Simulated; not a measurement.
# AlBiS3 (model structure): convergence and level of theory in optics

Settings are changed, step by step, from a base run on AlBiS3 (model structure). The cell was made here by substitution or stacking, whether or not such a phase is known. It was built so: All Fe replaced by Al and O replaced by S in the R-3m structure of FeBiO3.

Main program and level: unnamed code; DFT, PBE, plane-wave PAW, default files, scalar-relativistic, independent-particle optical response without local fields.

Most raw output is cut from this account.

## (1) Starting point

The structure is trigonal, space group R-3m (No. 166). The conventional cell has a = 6.681 Å, b = 6.681 Å, c = 8.268 Å, α = 90.00°, β = 90.00°, γ = 120.00°. Nearest to Bi lie 12 S at 3.34 to 3.36 Å. Nearest to S lie 2 Al at 2.37 Å. Nearest to Al lie 6 S at 2.37 Å. All Fe replaced by Al and O replaced by S in the R-3m structure of FeBiO3. Farther neighbours and most contacts between anions are not listed.

## (2) Relaxation

Spectra hang on bond lengths, so the cell is first brought to its minimum.

This step: DFT, PBE, plane-wave PAW, default files, scalar-relativistic, relaxation.

File input.yaml:

```yaml
crystal:
  lattice:
    - [3.34049212, 1.92863403, 2.7561132]
    - [-3.34049212, 1.92863403, 2.7561132]
    - [0.0, -3.85726806, 2.7561132]
  atoms:
    - { symbol: Bi, position: [0.0, 0.0, 0.0] }
    - { symbol: S, position: [0.5, 0.5, 0.0] }
    - { symbol: S, position: [0.5, 0.0, 0.5] }
    - { symbol: S, position: [0.0, 0.5, 0.5] }
    - { symbol: Al, position: [0.5, 0.5, 0.5] }
kpoints:
  mp_grid: { grid: [5, 5, 5] }
scf:
  occupations: { method: fermi_dirac, width: 0.05 }
hamiltonian:
  xc: pbe
  pseudopotentials: { kind: paw }
output:
  forces: true
  stress: true
relax:
  f_tol: 0.02
  max_steps: 50
  cell: {}
```

Run with:

```bash
$ dft run input.yaml --threads 2 --pin off --max-ram 5120MiB --backend cpu --events-out ev --progress --plain --runs-dir out
```

The job ended after 7.1 s (2 threads of Arm Neoverse V1, shared host; peak memory 0.38 GiB).

Step by step:

| step | energy less that of the first step (eV) | largest force component (eV/Å) | pressure (GPa) | volume (Å³) |
| --- | --- | --- | --- | --- |
| 1 | 0.0000 | 0.0000 | -3.30 | 106.54 |
| 2 | -0.0529 | 0.0000 | -0.55 | 102.42 |
| 3 | -0.0543 | 0.0000 | 0.05 | 101.63 |
| 4 | -0.0543 | 0.0000 | 0.00 | 101.69 |
| 5* | -0.0537 | 0.0000 | 0.00 | 101.69 |

Relaxation steps marked * repeat the geometry before them on a plane-wave basis chosen anew for their cell, so energy and pressure can jump there.

The run keeps the 12 symmetry operations that it works with, so distortions that break them were not tested.

| cell as run | before | after | change |
| --- | --- | --- | --- |
| a (Å) | 4.741 | 4.668 | -1.5 % |
| b (Å) | 4.741 | 4.668 | -1.5 % |
| c (Å) | 4.741 | 4.668 | -1.5 % |
| α (°) | 89.60 | 90.00 | +0.4 % |
| β (°) | 89.60 | 90.00 | +0.4 % |
| γ (°) | 89.60 | 90.00 | +0.4 % |
| volume (Å³/atom) | 21.31 | 20.34 | -4.6 % |

The relaxed structure:

```xyz
5
Lattice="3.3005 1.9055 2.6949 -3.3005 1.9055 2.6949 0.0000 -3.8111 2.6949" Properties=species:S:1:pos:R:3 pbc="T T T"
Bi    0.0000    0.0000    0.0000
S     0.0000    1.9055    2.6949
S     1.6502   -0.9528    2.6949
S    -1.6502   -0.9528    2.6949
Al    0.0000    0.0000    4.0423
```

The relaxation ends with a pressure of 0.00 GPa.

## (3) Spectrum

With the density converged, the vertical transitions are summed over the zone.

This step: DFT, PBE, plane-wave PAW, default files, scalar-relativistic, independent-particle optical response without local fields.

File input.yaml:

```yaml
crystal:
  lattice:
    - [3.3004691833, 1.9055267714, 2.6948617612]
    - [-3.3004691833, 1.9055267714, 2.6948617612]
    - [0.0, -3.8110535429, 2.6948617612]
  atoms:
    - { symbol: Bi, position: [0.0, 0.0, 0.0] }
    - { symbol: S, position: [0.5, 0.5, 0.0] }
    - { symbol: S, position: [0.5, 0.0, 0.5] }
    - { symbol: S, position: [0.0, 0.5, 0.5] }
    - { symbol: Al, position: [0.5, 0.5, 0.5] }
kpoints:
  mp_grid: { grid: [6, 6, 6] }
scf:
  occupations: { method: fermi_dirac, width: 0.1 }
hamiltonian:
  xc: pbe
  pseudopotentials: { kind: paw }
output:
  optics:
    e_range: [0, 30]
    de: 0.05
    sigma: 0.2
    drude_damping: 0.1
    nscf_kmesh: { grid: [7, 7, 7] }
    bands: auto
```

Elapsed: 1.7 min, on 2 threads; peak memory 1.2 GiB.

Numbers from this step:

- main peak of the optical conductivity above 1 eV, first axis: 6.871 eV
- centre of weight of the strongest loss peak in the window: 18.94 eV
- Drude plasma energy, first axis: 3.912 eV
- bands summed: 91
- spectra valid up to: 35.36 eV
- program's estimate of the k-sum error in Im epsilon: 0.21 %
- electrons in the f-sum: 34.41

The Im ε, any direction has structure finer than the step of the table below, so its rows give means over 1 eV, whole bins alone (the curve runs from 0.3 to 30 eV). Peaks (eV: height): 1.9: 17.8, 2.9: 18.4, 6.8: 9.55.

Im ε, any direction against photon energy; means over each step:

| photon energy (eV) | Im ε, any direction |
| --- | --- |
| 1 | 12.9 |
| 2 | 15.8 |
| 3 | 15.7 |
| 4 | 8.82 |
| 5 | 4.47 |
| 6 | 5.27 |
| 7 | 8.42 |
| 8 | 5.74 |
| 9 | 3.53 |
| 10 | 2.22 |
| 11 | 2.28 |
| 12 | 1.97 |
| 13 | 1.67 |
| 14 | 0.938 |
| 15 | 0.743 |
| 16 | 0.493 |
| 17 | 0.362 |
| 18 | 0.268 |
| 19 | 0.231 |
| 20 | 0.182 |
| 21 | 0.143 |
| 22 | 0.111 |
| 23 | 0.106 |
| 24 | 0.227 |
| 25 | 0.242 |
| 26 | 0.412 |
| 27 | 0.0768 |
| 28 | 0.0487 |
| 29 | 0.0431 |

## (4) Denser mesh, 10×10×10

A change of the response mesh tests the sum over the zone.

input.yaml, as its differences from that of step 3:

```diff
@@ -24,3 +24,3 @@
     drude_damping: 0.1
-    nscf_kmesh: { grid: [7, 7, 7] }
+    nscf_kmesh: { grid: [10, 10, 10] }
     bands: auto
```

The job ended after 5.6 min (2 threads; peak memory 2 GiB).

This step gave:

```
main peak of the optical conductivity above 1 eV, first axis : 6.873 eV
Drude plasma energy, first axis                              : 3.911 eV
bands summed                                                 : 95
spectra valid up to                                          : 37.36 eV
program's estimate of the k-sum error in Im epsilon          : 0.07 %
electrons in the f-sum                                       : 34.89
```

The Im ε has structure finer than the step of the table below, so its rows give means over 1 eV, whole bins alone (the curve runs from 0.3 to 30 eV). Peaks (eV: height): base run 1.9: 17.8, 2.9: 18.4, 6.8: 9.55; denser mesh, 10×10×10 1.9: 17.8, 2.9: 18.4, 6.8: 9.54.

The runs together. Table of Im ε by photon energy; means over each step:

| photon energy (eV) | base run | denser mesh, 10×10×10 |
| --- | --- | --- |
| 1 | 12.9 | 12.9 |
| 2 | 15.8 | 15.8 |
| 3 | 15.7 | 15.7 |
| 4 | 8.82 | 8.82 |
| 5 | 4.47 | 4.47 |
| 6 | 5.27 | 5.27 |
| 7 | 8.42 | 8.42 |
| 8 | 5.74 | 5.74 |
| 9 | 3.53 | 3.53 |
| 10 | 2.22 | 2.22 |
| 11 | 2.28 | 2.28 |
| 12 | 1.97 | 1.97 |
| 13 | 1.67 | 1.68 |
| 14 | 0.938 | 0.938 |
| 15 | 0.743 | 0.743 |
| 16 | 0.493 | 0.493 |
| 17 | 0.362 | 0.362 |
| 18 | 0.268 | 0.268 |
| 19 | 0.231 | 0.231 |
| 20 | 0.182 | 0.182 |
| 21 | 0.143 | 0.143 |
| 22 | 0.111 | 0.111 |
| 23 | 0.106 | 0.106 |
| 24 | 0.227 | 0.227 |
| 25 | 0.242 | 0.242 |
| 26 | 0.412 | 0.412 |
| 27 | 0.0768 | 0.0767 |
| 28 | 0.0487 | 0.0487 |
| 29 | 0.0431 | 0.0430 |

The conductivity's main peak above 1 eV stays at 6.87 eV, the Drude plasma energy along the first axis stays at 3.91 eV and the centre of weight of the strongest loss peak stays at 18.9 eV, at 3.2 times the base run's time.

## (5) Line shape, Methfessel-Paxton

The broadening is typed; it stands in for lifetimes and for the finite mesh, and it sets peak heights.

input.yaml, as its differences from that of step 4:

```diff
@@ -22,5 +22,6 @@
     de: 0.05
-    sigma: 0.2
+    sigma: 0.05
+    scheme: methfessel_paxton
     drude_damping: 0.1
-    nscf_kmesh: { grid: [10, 10, 10] }
+    nscf_kmesh: { grid: [7, 7, 7] }
     bands: auto
```

The job ended after 1.9 min (2 threads; peak memory 1.2 GiB).

Read-outs, printed or worked out from the files:

* main peak of the optical conductivity above 1 eV, first axis: 6.898 eV
* centre of weight of the strongest loss peak in the window: 18.93 eV
* Drude plasma energy, first axis: 3.912 eV
* bands summed: 90
* spectra valid up to: 35.65 eV
* program's estimate of the k-sum error in Im epsilon: 0.52 %
* electrons in the f-sum: 34.32

The Im ε has structure finer than the step of the table below, so its rows give means over 1 eV, whole bins alone (the curve runs from 0.3 to 30 eV). Peaks (eV: height): base run 1.9: 17.8, 2.9: 18.4, 6.8: 9.55; line shape, Methfessel-Paxton 1.1: 15.2, 1.8: 19.4, 2.9: 19.9, 6.9: 10.5.

The runs together. Im ε against photon energy; means over each step:

| photon energy (eV) | base run | line shape, Methfessel-Paxton |
| --- | --- | --- |
| 1 | 12.9 | 12.9 |
| 2 | 15.8 | 15.8 |
| 3 | 15.7 | 15.7 |
| 4 | 8.82 | 8.82 |
| 5 | 4.47 | 4.45 |
| 6 | 5.27 | 5.23 |
| 7 | 8.42 | 8.45 |
| 8 | 5.74 | 5.77 |
| 9 | 3.53 | 3.52 |
| 10 | 2.22 | 2.20 |
| 11 | 2.28 | 2.29 |
| 12 | 1.97 | 1.97 |
| 13 | 1.67 | 1.68 |
| 14 | 0.938 | 0.927 |
| 15 | 0.743 | 0.748 |
| 16 | 0.493 | 0.491 |
| 17 | 0.362 | 0.360 |
| 18 | 0.268 | 0.268 |
| 19 | 0.231 | 0.232 |
| 20 | 0.182 | 0.181 |
| 21 | 0.143 | 0.143 |
| 22 | 0.111 | 0.110 |
| 23 | 0.106 | 0.106 |
| 24 | 0.227 | 0.229 |
| 25 | 0.242 | 0.235 |
| 26 | 0.412 | 0.423 |
| 27 | 0.0768 | 0.0714 |
| 28 | 0.0487 | 0.0489 |
| 29 | 0.0431 | 0.0430 |

The conductivity's main peak above 1 eV goes from 6.87 to 6.90 eV, the Drude plasma energy along the first axis stays at 3.91 eV and the centre of weight of the strongest loss peak stays at 18.9 eV, at about the same cost.

## (6) Bands for a narrow window

Against step 3, at the same geometry, the band count changes.

How many empty bands does the window need?

input.yaml, as its differences from that of step 5:

```diff
@@ -22,6 +22,5 @@
     de: 0.05
-    sigma: 0.05
-    scheme: methfessel_paxton
+    sigma: 0.2
     drude_damping: 0.1
     nscf_kmesh: { grid: [7, 7, 7] }
-    bands: auto
+    bands: { spectra_wanted_up_to: 5 }
```

Wall time 46 s (2 threads); peak memory 0.9 GiB; 90 s of CPU time.

Numbers from this step:

* main peak of the optical conductivity above 1 eV, first axis: 6.871 eV
* Drude plasma energy, first axis: 3.913 eV
* bands summed: 35
* spectra valid up to: 10.67 eV
* program's estimate of the k-sum error in Im epsilon: 0.27 %
* electrons in the f-sum: 22.73

The runs together. The Im ε by photon energy; read off at these points:

| photon energy (eV) | base run | bands for a narrow window |
| --- | --- | --- |
| 1.0 | 12.7 | 12.7 |
| 2.0 | 17.7 | 17.7 |
| 2.8 | 18.1 | 18.1 |
| 3.0 | 17.7 | 17.7 |
| 4.0 | 8.95 | 8.96 |
| 5.0 | 4.47 | 4.47 |
| 6.0 | 4.85 | 4.85 |
| 6.8 | 9.55 | 9.55 |
| 7.0 | 9.07 | 9.07 |
| 8.0 | 6.15 | 6.14 |
| 9.0 | 3.68 | 3.67 |
| 10.0 | 2.10 | 2.10 |
| 11.0 | 2.39 | - |
| 12.0 | 1.93 | - |
| 13.0 | 1.88 | - |
| 14.0 | 0.915 | - |
| 15.0 | 0.749 | - |
| 16.0 | 0.487 | - |
| 17.0 | 0.365 | - |
| 18.0 | 0.269 | - |
| 19.0 | 0.229 | - |
| 20.0 | 0.181 | - |
| 21.0 | 0.138 | - |
| 22.0 | 0.106 | - |
| 23.0 | 0.107 | - |
| 24.0 | 0.279 | - |
| 25.0 | 0.231 | - |
| 26.0 | 0.503 | - |
| 27.0 | 0.0537 | - |
| 28.0 | 0.0514 | - |
| 29.0 | 0.0428 | - |
| 30.0 | 0.0494 | - |

The conductivity's main peak above 1 eV stays at 6.87 eV and the Drude plasma energy along the first axis stays at 3.91 eV, in 44 % of the base run's time.

## (7) Line width, 0.3 eV

input.yaml, as its differences from that of step 6:

```diff
@@ -22,5 +22,5 @@
     de: 0.05
-    sigma: 0.2
+    sigma: 0.3
     drude_damping: 0.1
     nscf_kmesh: { grid: [7, 7, 7] }
-    bands: { spectra_wanted_up_to: 5 }
+    bands: auto
```

Run time: 1.7 min. Hardware: 2 threads; peak memory 1.1 GiB; 3.3 min of CPU time.

This step gave:

```
main peak of the optical conductivity above 1 eV, first axis : 6.815 eV
centre of weight of the strongest loss peak in the window    : 18.95 eV
Drude plasma energy, first axis                              : 3.912 eV
bands summed                                                 : 91
spectra valid up to                                          : 35.06 eV
program's estimate of the k-sum error in Im epsilon          : 0.15 %
electrons in the f-sum                                       : 34.41
```

The Im ε has structure finer than the step of the table below, so its rows give means over 1 eV, whole bins alone (the curve runs from 0.3 to 30 eV). Peaks (eV: height): base run 1.9: 17.8, 2.9: 18.4, 6.8: 9.55; line width, 0.3 eV 2.9: 17.5, 6.8: 9.40.

The runs together. The Im ε by photon energy; means over each step:

| photon energy (eV) | base run | line width, 0.3 eV |
| --- | --- | --- |
| 1 | 12.9 | 13.1 |
| 2 | 15.8 | 15.8 |
| 3 | 15.7 | 15.5 |
| 4 | 8.82 | 8.87 |
| 5 | 4.47 | 4.50 |
| 6 | 5.27 | 5.32 |
| 7 | 8.42 | 8.35 |
| 8 | 5.74 | 5.72 |
| 9 | 3.53 | 3.56 |
| 10 | 2.22 | 2.25 |
| 11 | 2.28 | 2.27 |
| 12 | 1.97 | 1.98 |
| 13 | 1.67 | 1.66 |
| 14 | 0.938 | 0.948 |
| 15 | 0.743 | 0.740 |
| 16 | 0.493 | 0.496 |
| 17 | 0.362 | 0.363 |
| 18 | 0.268 | 0.269 |
| 19 | 0.231 | 0.230 |
| 20 | 0.182 | 0.183 |
| 21 | 0.143 | 0.144 |
| 22 | 0.111 | 0.111 |
| 23 | 0.106 | 0.107 |
| 24 | 0.227 | 0.223 |
| 25 | 0.242 | 0.251 |
| 26 | 0.412 | 0.399 |
| 27 | 0.0768 | 0.0842 |
| 28 | 0.0487 | 0.0485 |
| 29 | 0.0431 | 0.0432 |

The conductivity's main peak above 1 eV goes from 6.87 to 6.82 eV, the Drude plasma energy along the first axis stays at 3.91 eV and the centre of weight of the strongest loss peak stays at 18.9 eV, at about the same cost.

## (8) Spin-orbit coupling

Spin-orbit coupling splits p, d and f bands, most on heavy atoms, and doubles the states to solve for.

This step: DFT, PBE, plane-wave PAW, default files, with spin-orbit coupling, independent-particle optical response without local fields.

input.yaml, as its differences from that of step 7:

```diff
@@ -17,10 +17,13 @@
   xc: pbe
-  pseudopotentials: { kind: paw }
+  pseudopotentials: { kind: paw_fr }
+magnetization:
+  noncollinear: true
+  spin_orbit: true
 output:
   optics:
-    e_range: [0, 30]
+    e_range: [0, 15]
     de: 0.05
-    sigma: 0.3
+    sigma: 0.2
     drude_damping: 0.1
     nscf_kmesh: { grid: [7, 7, 7] }
-    bands: auto
+    bands: { spectra_wanted_up_to: 15 }
```

Run time: 17 min. Hardware: 2 threads; peak memory 2.8 GiB.

This step gave:

| Quantity | Value |
| --- | --- |
| main peak of the optical conductivity above 1 eV, first axis | 6.911 eV |
| Drude plasma energy, first axis | 3.601 eV |
| bands summed | 122 |
| spectra valid up to | 23.49 eV |
| program's estimate of the k-sum error in Im epsilon | 0.14 % |
| electrons in the f-sum | 29.18 |

The runs together. Im ε against photon energy; read off at these points:

| photon energy (eV) | base run | spin-orbit coupling |
| --- | --- | --- |
| 1.0 | 12.7 | 16.8 |
| 1.6 | 14.1 | 19.6 |
| 2.0 | 17.7 | 13.1 |
| 2.8 | 18.1 | 10.9 |
| 3.0 | 17.7 | 9.66 |
| 4.0 | 8.95 | 10.4 |
| 5.0 | 4.47 | 5.35 |
| 6.0 | 4.85 | 4.82 |
| 6.7 | 9.52 | 9.12 |
| 6.8 | 9.55 | 9.08 |
| 7.0 | 9.07 | 8.80 |
| 8.0 | 6.15 | 5.75 |
| 9.0 | 3.68 | 3.59 |
| 10.0 | 2.10 | 2.34 |
| 11.0 | 2.39 | 2.13 |
| 12.0 | 1.93 | 2.07 |
| 13.0 | 1.88 | 1.80 |
| 14.0 | 0.915 | 0.958 |
| 15.0 | 0.749 | 0.768 |
| 16.0 | 0.487 | - |
| 17.0 | 0.365 | - |
| 18.0 | 0.269 | - |
| 19.0 | 0.229 | - |
| 20.0 | 0.181 | - |
| 21.0 | 0.138 | - |
| 22.0 | 0.106 | - |
| 23.0 | 0.107 | - |
| 24.0 | 0.279 | - |
| 25.0 | 0.231 | - |
| 26.0 | 0.503 | - |
| 27.0 | 0.0537 | - |
| 28.0 | 0.0514 | - |
| 29.0 | 0.0428 | - |
| 30.0 | 0.0494 | - |

The conductivity's main peak above 1 eV goes from 6.87 to 6.91 eV and the Drude plasma energy along the first axis goes from 3.91 to 3.60 eV, at 9.8 times the base run's time.

## (9) The ladder

Times are for 2 threads of Arm Neoverse V1, shared host. The runs compared:

| no. | run | Drude plasma energy, first axis (eV) | main peak of the optical conductivity above 1 eV, first axis (eV) | time | memory (GiB) |
| --- | --- | --- | --- | --- | --- |
| 1 | spectrum | 3.912 | 6.871 | 1.7 min | 1.2 |
| 2 | denser mesh, 10×10×10 | 3.911 | 6.873 | 5.6 min | 2.0 |
| 3 | line shape, Methfessel-Paxton | 3.912 | 6.898 | 1.9 min | 1.2 |
| 4 | bands for a narrow window | 3.913 | 6.871 | 46 s | 0.9 |
| 5 | line width, 0.3 eV | 3.912 | 6.815 | 1.7 min | 1.1 |
| 6 | spin-orbit coupling | 3.601 | 6.911 | 17 min | 2.8 |

## (10) Results

```yaml
main_peak_of_the_optical_conductivity_above_1_ev_first_axis: 6.87 eV
drude_plasma_energy_first_axis: 3.91 eV
centre_of_weight_of_the_strongest_loss_peak_in_the_window_first_axis: 18.9 eV
```

The Drude plasma energy along the first axis moves most in “spin-orbit coupling” (-8 %). It changes by under 1 % in “denser mesh, 10×10×10”, “bands for a narrow window”, “line shape, Methfessel-Paxton” and “line width, 0.3 eV”. Along x the bare Drude plasma energy is 3.9 eV; Re ε first rises through zero at 0.84 eV, far lower, because interband transitions screen the carriers. Im ε is 11 there, so the loss peak at that energy is weak. Across the runs of step 9 the Drude plasma energy, first axis runs from 3.60 eV (spin-orbit coupling) to 3.91 eV (bands for a narrow window), while the wall time spans a factor of 22. In the base run ε includes the program's bounded estimate of what the bands above those summed add. The carriers' damping of 0.1 eV is typed, not computed; at 0.8 eV the carriers give 26 % of Im ε along the first axis; the rest comes from the sum over bands, which at low energy also holds close bands and the noise of the mesh. Spin-orbit coupling is left out of the base run although heavy atoms are present. The Fermi-Dirac width of 0.1 eV acts as an electron temperature of 1200 K in the carriers' term.

[Logs are printed without paths, hosts, clocks, repeated set-up lines and the standing remarks that a program may print on its own settings, such as how far it seeks lower states.]

[Hosts, paths, dates, database ids (printed as entryN), source tags and the programs' standing remarks are cut or masked in the printed files.]
